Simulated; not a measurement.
**Charge state −2 of V_Ga-H in GaN (P6_3mc)**

One charge state (−2) of a complex in GaN (P6_3mc), run in a cell of 72 host atoms with 1 Ga taken out and 1 H put in.

Method: plane-wave PAW DFT, r2SCAN and HSE06; relaxation and single points of a defect supercell at fixed charge in a uniform background.

## 1. Set-up

The cell holds 72 atoms: 35 Ga, 36 N and 1 H. Cell: a = 9.550 Å, b = 9.550 Å, c = 10.368 Å, α = 90.0°, β = 90.0°, γ = 120.0°. It derives from GaN (space group P6_3mc). Nearest the centre at fractional (0.444, 0.556, 0.500): H72 at 0.92 Å, N11 at 1.95 Å, N42 at 1.95 Å, N34 at 1.95 Å, N39 at 1.95 Å, Ga13 at 3.18 Å, Ga44 at 3.18 Å, Ga36 at 3.18 Å. The cell carries charge −2.

As a file:

```xyz
72
Lattice="9.5498 0.0000 0.0000 -4.7749 8.2704 0.0000 0.0000 0.0000 10.3677" Properties=species:S:1:pos:R:3 pbc="T T T"
Ga    1.5916    0.9189    2.5873
Ga    0.0000    1.8378    5.1792
N     1.5916    0.9189    4.5405
N     0.0000    1.8378    1.9486
Ga    1.5916    0.9189    7.7711
Ga    0.0000    1.8378   10.3630
N     1.5916    0.9189    9.7243
N     0.0000    1.8378    7.1324
Ga    0.0000    3.6757    2.5873
Ga   -1.5917    4.5947    5.1792
N     0.0000    3.6757    4.5405
N    -1.5917    4.5947    1.9486
Ga    0.0000    3.6757    7.7711
Ga   -1.5917    4.5947   10.3630
N     0.0000    3.6757    9.7243
N    -1.5917    4.5947    7.1324
Ga   -1.5917    6.4325    2.5873
Ga   -3.1833    7.3515    5.1792
N    -1.5917    6.4325    4.5405
N    -3.1833    7.3515    1.9486
Ga   -1.5917    6.4325    7.7711
Ga   -3.1833    7.3515   10.3630
N    -1.5917    6.4325    9.7243
N    -3.1833    7.3515    7.1324
Ga    4.7750    0.9189    2.5873
Ga    3.1832    1.8378    5.1792
N     4.7750    0.9189    4.5405
N     3.1832    1.8378    1.9486
Ga    4.7750    0.9189    7.7711
Ga    3.1832    1.8378   10.3630
N     4.7750    0.9189    9.7243
N     3.1832    1.8378    7.1324
Ga    3.1833    3.6757    2.5873
N     3.1833    3.6757    4.5405
N     1.5916    4.5947    1.9486
Ga    3.1833    3.6757    7.7711
Ga    1.5916    4.5947   10.3630
N     3.1833    3.6757    9.7243
N     1.5916    4.5947    7.1324
Ga    1.5917    6.4325    2.5873
Ga    0.0000    7.3515    5.1792
N     1.5917    6.4325    4.5405
N     0.0000    7.3515    1.9486
Ga    1.5917    6.4325    7.7711
Ga    0.0000    7.3515   10.3630
N     1.5917    6.4325    9.7243
N     0.0000    7.3515    7.1324
Ga    7.9582    0.9189    2.5873
Ga    6.3666    1.8378    5.1792
N     7.9582    0.9189    4.5405
N     6.3666    1.8378    1.9486
Ga    7.9582    0.9189    7.7711
Ga    6.3666    1.8378   10.3630
N     7.9582    0.9189    9.7243
N     6.3666    1.8378    7.1324
Ga    6.3666    3.6757    2.5873
Ga    4.7749    4.5947    5.1792
N     6.3666    3.6757    4.5405
N     4.7749    4.5947    1.9486
Ga    6.3666    3.6757    7.7711
Ga    4.7749    4.5947   10.3630
N     6.3666    3.6757    9.7243
N     4.7749    4.5947    7.1324
Ga    4.7749    6.4325    2.5873
Ga    3.1833    7.3515    5.1792
N     4.7749    6.4325    4.5405
N     3.1833    7.3515    1.9486
Ga    4.7749    6.4325    7.7711
Ga    3.1833    7.3515   10.3630
N     4.7749    6.4325    9.7243
N     3.1833    7.3515    7.1324
H     1.5917    5.4613    4.8780
```

The host's dielectric constants go in as inputs: (5.83, 5.83, 6.02) for the electrons alone, (10.10, 10.10, 11.19) with the ions, computed on the host (DFPT, PBEsol).

The cell's shortest repeat is 9.5 Å.

The total moment is held at 2 μB.

## 2. Relaxation, r2SCAN

Random displacements of about 0.05 Å break the site symmetry at the start, so that the relaxation can reach a distorted minimum if there is one. Forces are taken at one point at (¼, ¼, ¼). The cell holds 2 electrons more than the neutral one, with a uniform background that keeps it neutral on the whole. The moment is locked at 2 μB to get this spin state; other moments, where tried, are runs of their own.

Input file qm2_M2.relax/input.yaml:

```yaml
crystal:
  lattice:
    - [3.18327261, 0.0, 0.0]
    - [-1.5916363, 2.75679494, 0.0]
    - [0.0, 0.0, 5.18383173]
  atoms:
    - { symbol: Ga, position: [0.666667, 0.333333, 0.499106] }
    - { symbol: Ga, position: [0.333333, 0.666667, 0.999106] }
    - { symbol: "N", position: [0.666667, 0.333333, 0.875894] }
    - { symbol: "N", position: [0.333333, 0.666667, 0.375894] }
  supercell: [3, 3, 2]
  defects:
    - { vacancy: 33 }
    - { interstitial: { symbol: H, position: [0.496837, 0.660341, 0.470503] } }
total_charge: -2
basis:
  ecutwfc: 500
  xc_grid: 2
hamiltonian:
  xc: r2scan
  pseudopotentials: { kind: paw, paw: { folder: soft_1 } }
kpoints:
  mp_grid: { grid: [1, 1, 1], shift: [0.25, 0.25, 0.25] }
magnetization:
  spin_polarized: true
  initial_magnetization: 2
  spin_locking: { lock_magnetization: hard }
scf:
  occupations: { method: fixed }
  max_iter: 100
output:
  forces: true
  charged_corrections:
    epsilon: [5.83, 5.83, 6.02]
    static_epsilon: [10.1, 10.1, 11.19]
    defect_position: [0.444444, 0.555556, 0.499553]
relax:
  f_tol: 0.02
  max_steps: 60
  random_displacement: { amplitude: 0.05, seed: 828 }
checkpoint:
  write: "../qm2_M2.relax.run"
  compress: false
  write_wavefunctions: true
  write_every: 100000
```

Run with:

```bash
$ dft run input.yaml --threads 32 --pin off --max-ram 84787MiB --backend cuda --events-out ev --progress --plain --runs-dir out --max-vram 78GiB
```

Numbers of over 12 decimals in the logs are rounded to 6 here.

The log of the run:

```text
[... repeated set-up lines and file paths are left out, and long positions are rounded to six places ...]
Warning: This run holds its total moment fixed (magnetization.spin_locking.lock_magnetization: hard) and mixes its density by anderson or broyden (scf.mixing.algorithm, typed or taken by auto). [...]
Engine: dft, aarch64-unknown-linux-gnu
Pseudopotentials: kind: paw
Pseudopotential: Ga, paw, valence charge 13, recommended cutoff 500 eV (meta_gga), soft_1/Ga.paw
Pseudopotential: N, paw, valence charge 5, recommended cutoff 500 eV (meta_gga), soft_1/N.paw
Pseudopotential: H, paw, valence charge 1, recommended cutoff 500 eV (meta_gga), soft_1/H.paw
Functional definition: r2SCAN
  parameter k0 = 0.174
  parameter k1 = 0.065
  parameter a1 = 4.9479
  exchange = r2scan_x(k0 = k0, k1 = k1, a1 = a1)
  correlation = r2scan_c
[...]
Crystal: 72 atoms, lattice volume = 818.845 Å³
Basis set: ecut = 500 eV, 20899 PW (Γ), exchange–correlation on 144×144×160 points (8 copies of the dense FFT grid, shifted against one another)
Bands: 392, of which v1, the nominal top of the filled ones, is band 319 counted from 1 (318 counted from 0)
Symmetry: 1 space group operations
k-points: 1
Non-local potential: Ga, projectors of the file, l = 0: 2, l = 1: 2, l = 2: 3, l = 3: 1
Non-local potential: N, projectors of the file, l = 0: 2, l = 1: 2, l = 2: 1
Non-local potential: H, projectors of the file, l = 0: 2, l = 1: 1
PAW form: soft (Blöchl's): semilocal exchange-correlation on the pseudo side does not see the compensation charge
PAW frozen core: Ga, regenerated for the run's functional (the file was generated under x = pbe(κ = 0.804, μ = 0.219515), c = pbe(β = 0.066725))
PAW frozen core: N, regenerated for the run's functional (the file was generated under x = pbe(κ = 0.804, μ = 0.219515), c = pbe(β = 0.066725))
PAW one-centre angular grid: Ga, 590 points (default); XC on 160 Gauss nodes
PAW one-centre angular grid: N, 302 points (default); XC on 160 Gauss nodes
PAW one-centre angular grid: H, 302 points (default); XC on 160 Gauss nodes
Initial density: superposition of atomic densities (chi_scale 0.1, normalization cell, long waves kept (reshape's long-wave potential 0.27 eV rms))
Starting moments: Σ|m| = 2 μB on 72 of 72 sites
Initial wavefunctions: pseudopotential atomic-orbital guess
[...]
Functional: x = r2scan, c = r2scan; τ floored in thin density (d = 2e-4 eV/Å³)
SCF iter   1: F=—  HF=-146560.365075 eV  |Δ(HF+E_count)|=         —  Δρ=5.50e-2 (↑5.21e-2 ↓5.50e-2)  dr2=8.09e1  dr2_τ=2.58e0  dr2_m=3.79e-1  M=2.000 μB ∫|m|=2.024 μB  Hψ=2066
preconditioner: auto → Resta (q_TF=auto, 2.617 Å⁻¹)  ε∞=4.5  [insulator: Δε(μ)=0.225 eV  Ē_g=17.607 eV  n_scr=236 (ndim 8)  ℏωp=32.8 eV  f_vac=0.000  ε∞_Penn≈4.5]
spin=Collinear: Resta preconditioning applied to the charge; magnetization (m = ρ↑ − ρ↓) channel mixes plain (no charge-response kernel on spin).
SCF iter   2: F=—  HF=-146548.604037 eV  |Δ(HF+E_count)|=    1.18e1  Δρ=3.43e-2 (↑3.43e-2 ↓3.39e-2)  dr2=2.93e1  dr2_τ=1.25e-1  dr2_m=2.80e-2  M=2.000 μB ∫|m|=2.152 μB  Hψ=1477  κ⁻¹=1.0e0(r=1)
[...]
SCF iter  17: F=-146547.385618 eV  HF=-146547.385617 eV  |Δ(HF+E_count)|=   1.06e-5  Δρ=1.14e-5 (↑1.04e-5 ↓1.14e-5)  dr2=1.99e-6  dr2_τ=1.79e-8  dr2_m=8.41e-8  M=2.000 μB ∫|m|=2.206 μB  Hψ=2064
SCF 1 converged in 17 iterations: F = -146547.385618 eV  dr2 = 1.99e-6
  greatest PAW one-centre occupation: 0.995 electrons in one spin orbital (limit 2), on the Ga atom at site 25 (counted from 0), in its partial waves of l = 2
relax step   1: F+E_penalty+E_count = -146547.38561820 eV  Δ(F+E_penalty+E_count) = +0.000e0 eV  max|allowed force component| = 2.080e0 eV/Å  Δτ_max = 0.0000 Å  (17 SCF iters, dr2 threshold 1.00e-5 eV, accepted)
[...]
Starting moments: Σ|m| = 2 μB on 72 of 72 sites; this step starts from the density that it was given
[...]
SCF 2 converged in 12 iterations: F = -146548.881030 eV  dr2 = 9.81e-6
[...]
SCF 3 converged in 12 iterations: F = -146549.371708 eV  dr2 = 3.62e-6
[...]
SCF 4 converged in 12 iterations: F = -146549.404386 eV  dr2 = 3.10e-6
[...]
SCF 5 converged in 11 iterations: F = -146549.434406 eV  dr2 = 2.31e-6
[...]
SCF 6 converged in 10 iterations: F = -146549.432404 eV  dr2 = 3.23e-6
[...]
SCF 7 converged in 13 iterations: F = -146549.449607 eV  dr2 = 5.72e-8
[...]
SCF 8 converged in 13 iterations: F = -146549.450091 eV  dr2 = 2.37e-8
[...]
SCF 9 converged in 11 iterations: F = -146549.453356 eV  dr2 = 6.50e-8
[...]
SCF 10 converged in 11 iterations: F = -146549.453625 eV  dr2 = 4.21e-9
[...]
iter 1 solved again at ethr=1.00e-12 eV; its pass at ethr=3.10e-3 eV (dr2=4.77e-9 eV) is discarded
SCF iter   1: F=—  HF=-146549.453625 eV  |Δ(HF+E_count)|=         —  Δρ=4.39e-7 (↑4.26e-7 ↓4.39e-7)  dr2=4.22e-9  dr2_τ=4.20e-11  dr2_m=2.58e-11  M=2.000 μB ∫|m|=2.184 μB  Hψ=2814
[...]
SCF iter   2: F=-146549.453625 eV  HF=-146549.453625 eV  |Δ(HF+E_count)|=   4.51e-9  Δρ=3.31e-7 (↑3.21e-7 ↓3.31e-7)  dr2=2.51e-9  dr2_τ=1.99e-11  dr2_m=7.86e-12  M=2.000 μB ∫|m|=2.184 μB  Hψ=1421
SCF 11 converged in 2 iterations: F = -146549.453625 eV  dr2 = 2.51e-9
[...]
NSCF: frozen V_eff on 1 k-points
the band table was solved once a step of the walk had ended and its energy, with any forces and stress, was formed, with the checks that follow a solve (2849 applications of the Hamiltonian). They found nothing against the state; [...]
SCF converged after 2 iterations
Stability not checked: this state was not tested for a lower state beside it, because the mixer in use, unlike msr1, does not test its closes by its own steps (another_mixer; see scf.mixing.algorithm and scf.lower_state_search)
Magnetization: 2.0000 μB (320.0000 up, 318.0000 down)
Absolute magnetization: 2.1588 μB (∫|ρ↑−ρ↓|, with the PAW one-centre terms)
Spin contamination: 0.0100 ħ² per cell (⟨S²⟩ above its minimum at these occupations)
Per-site moments (μB) at R_I (Å): [(0.00211324, 0.801294), (0.00196217, 0.774544), (0.017177, 0.800369), [... 6 left out ...]
Free energy (F): -146549.453625 eV
Harris-Foulkes:  -146549.453625 eV  (|F-HF|=4.37e-9)
Internal energy: -146549.453625 eV  (E = F + TS)
E sigma→0 (E₀):  -146549.453625 eV
Fermi energy:    11.518803 (↑ 13.004317, ↓ 9.660637) eV
--- Per-component energies (eV) ---
  E_band       = -692.306993
  E_kinetic    = 8588.840335
  E_local      = -51313.734684  (includes V_loc(G=0)·N_el)
  E_nonlocal   = -1818.833577
  E_hartree    = 32219.891834
  E_xc         = -4144.720990
  E_vxc        = -5029.109322  (∫ρ·V_xc dr)
  E_paw        = -75074.697644  (= ΣΔE_a)
  E_vpaw       = -15834.665104  (= ΣTr[D̂ρ^β])
  E_aug_tail   = 0.000790  (compensation charges beyond the density's cutoff)
  E_vtau       = 275.410990  (kinetic-family band-sum trace: ∫τ·v_τ [+ j·A + Jᵃ·Aᵃ] dr)
  E_ewald      = -54982.278069
  E_core_change = -23.921620  (= ΣΔE_core)
  E_smearing   = -0.000000  (= −TS)
  E_closure    = 0.000000  (closes the sum)
  E_deformation_potential = -35.524848  (in the stress; not in F)
  Σ components = -146549.453625   (vs F -146549.453625, Δ=0.00e0)
--- Forces (eV/Å), atoms counted from 1 ---
  atom   1  Ga    -0.00085489     0.00019871    -0.00028524
  atom   2  Ga    -0.00244157     0.00587032     0.00014045
  [... 4 atoms left out ...]
  [... 66 more lines of this table ...]
  max |Σ_I F_I| component: 3.06e-3 eV/Å
--- Charged-cell corrections in eV (Makov–Payne, q = -2.000 e, ε = [10.100, 10.100, 11.190]) ---
  F (periodic)     = -146549.453625  (uncorrected; the corrections below are reported, never added to it)
  E_corr1          = +0.839508  (monopole, q²α_M/2ε̄L, of the cell on which ε is isotropic)
  F Makov-Payne    = -146548.614117  (F + E_corr1; no measured alignment; for a localised charge, not one spread in a band: unchecked)
  no potential alignment in this run, which stands beside a crystal: run the host's input off dft write-host-input, and read the two finished runs by dft place-levels (neither reads a slab, a wire or a sheet, whose cell leaves a vacuum)
--- Band table (eV) ---
  k-point 0 ↑: bands = ["-7.5461", "-7.3631", "-7.2720", "-7.1586", "-7.1012", "-7.0278", "-6.9122", "-6.8614", "-6.8414", "-6.7874", [... rest cut ...]
  k-point 0 ↓: bands = ["-7.5137", "-7.3338", "-7.2257", "-7.1234", "-7.0674", "-6.9825", "-6.8774", "-6.8252", "-6.8090", "-6.7634", [... rest cut ...]
--- Relaxed structure (10 steps of the walk, 9 accepted, 0 SCFs on fresh bases) ---
  F+E_penalty+E_count = -146549.45362517 eV   max|allowed force component| = 1.046e-2 eV/Å
  atoms:
    - { symbol: Ga, position: [0.222221, 0.111270, 0.249688] }
    - { symbol: Ga, position: [0.113657, 0.226393, 0.499038] }
    [... 4 atoms left out ...]
  [... 66 more lines of this table ...]
```

The job ended after 19 s (1 × NVIDIA GB200 with 32 threads of Arm Neoverse V2, shared host; peak memory 2.2 GiB; 53 s of CPU time).

Step by step:

```
step  energy less that of the first step (eV)  largest force component (eV/Å)
   1                                   0.0000                          2.0801
   2                                  -1.4954                          1.0251
   3                                  -1.9861                          1.0254
   4                                  -2.0188                          0.4204
   5                                  -2.0488                          0.3231
   6                                  -2.0468                          0.3344
   7                                  -2.0640                          0.0711
   8                                  -2.0645                          0.1524
   9                                  -2.0677                          0.0222
  10                                  -2.0680                          0.0105
```

Relaxation step 6 was tried and not accepted.

The atoms that moved most (Å, from the sites as typed, ahead of the random displacement, the mean shift of all atoms taken out):

```
atom      dx      dy      dz  length
 N34   0.160  -0.084  -0.060   0.190
 N11  -0.112  -0.058  -0.052   0.137
 N39   0.016   0.014   0.078   0.080
Ga13   0.047   0.025  -0.046   0.070
 H72  -0.038   0.042  -0.001   0.056
Ga36  -0.031   0.023  -0.027   0.047
 N42  -0.006   0.037  -0.020   0.042
Ga44   0.005  -0.035  -0.008   0.037
```

The largest force component ends at 0.0105 eV/Å, within the tolerance of 0.02 eV/Å. The energy fell by 2.07 eV, counted from the randomly displaced start.

Neighbours of the ideal centre at the end:

```
atom  distance (Å)
 H72         0.957
 N42         1.986
 N39         2.031
 N11         2.080
 N34         2.138
Ga13         3.108
Ga36         3.135
Ga10         3.144
Ga44         3.150
 Ga2         3.151
 Ga9         3.160
Ga26         3.179
Ga33         3.180
Ga40         3.180
Ga57         3.180
Ga65         3.182
```

Neighbours of the added atoms: H72: N42 1.03, Ga41 2.44, Ga40 2.48 Å.

(Continued in part 2 of 2.)

[Logs are printed without paths, hosts, clocks, repeated set-up lines and the standing remarks that a program may print on its own settings, such as how far it seeks lower states.]

[Hosts, paths, dates, database ids (printed as entryN), source tags and the programs' standing remarks are cut or masked in the printed files.]

[A defect's name tells the site on which it was built; relaxed atoms can leave that site.]

[For some hosts the program warned that the k-mesh of the response run may be too coarse for force constants and the static dielectric constant; such warnings are not shown here.]
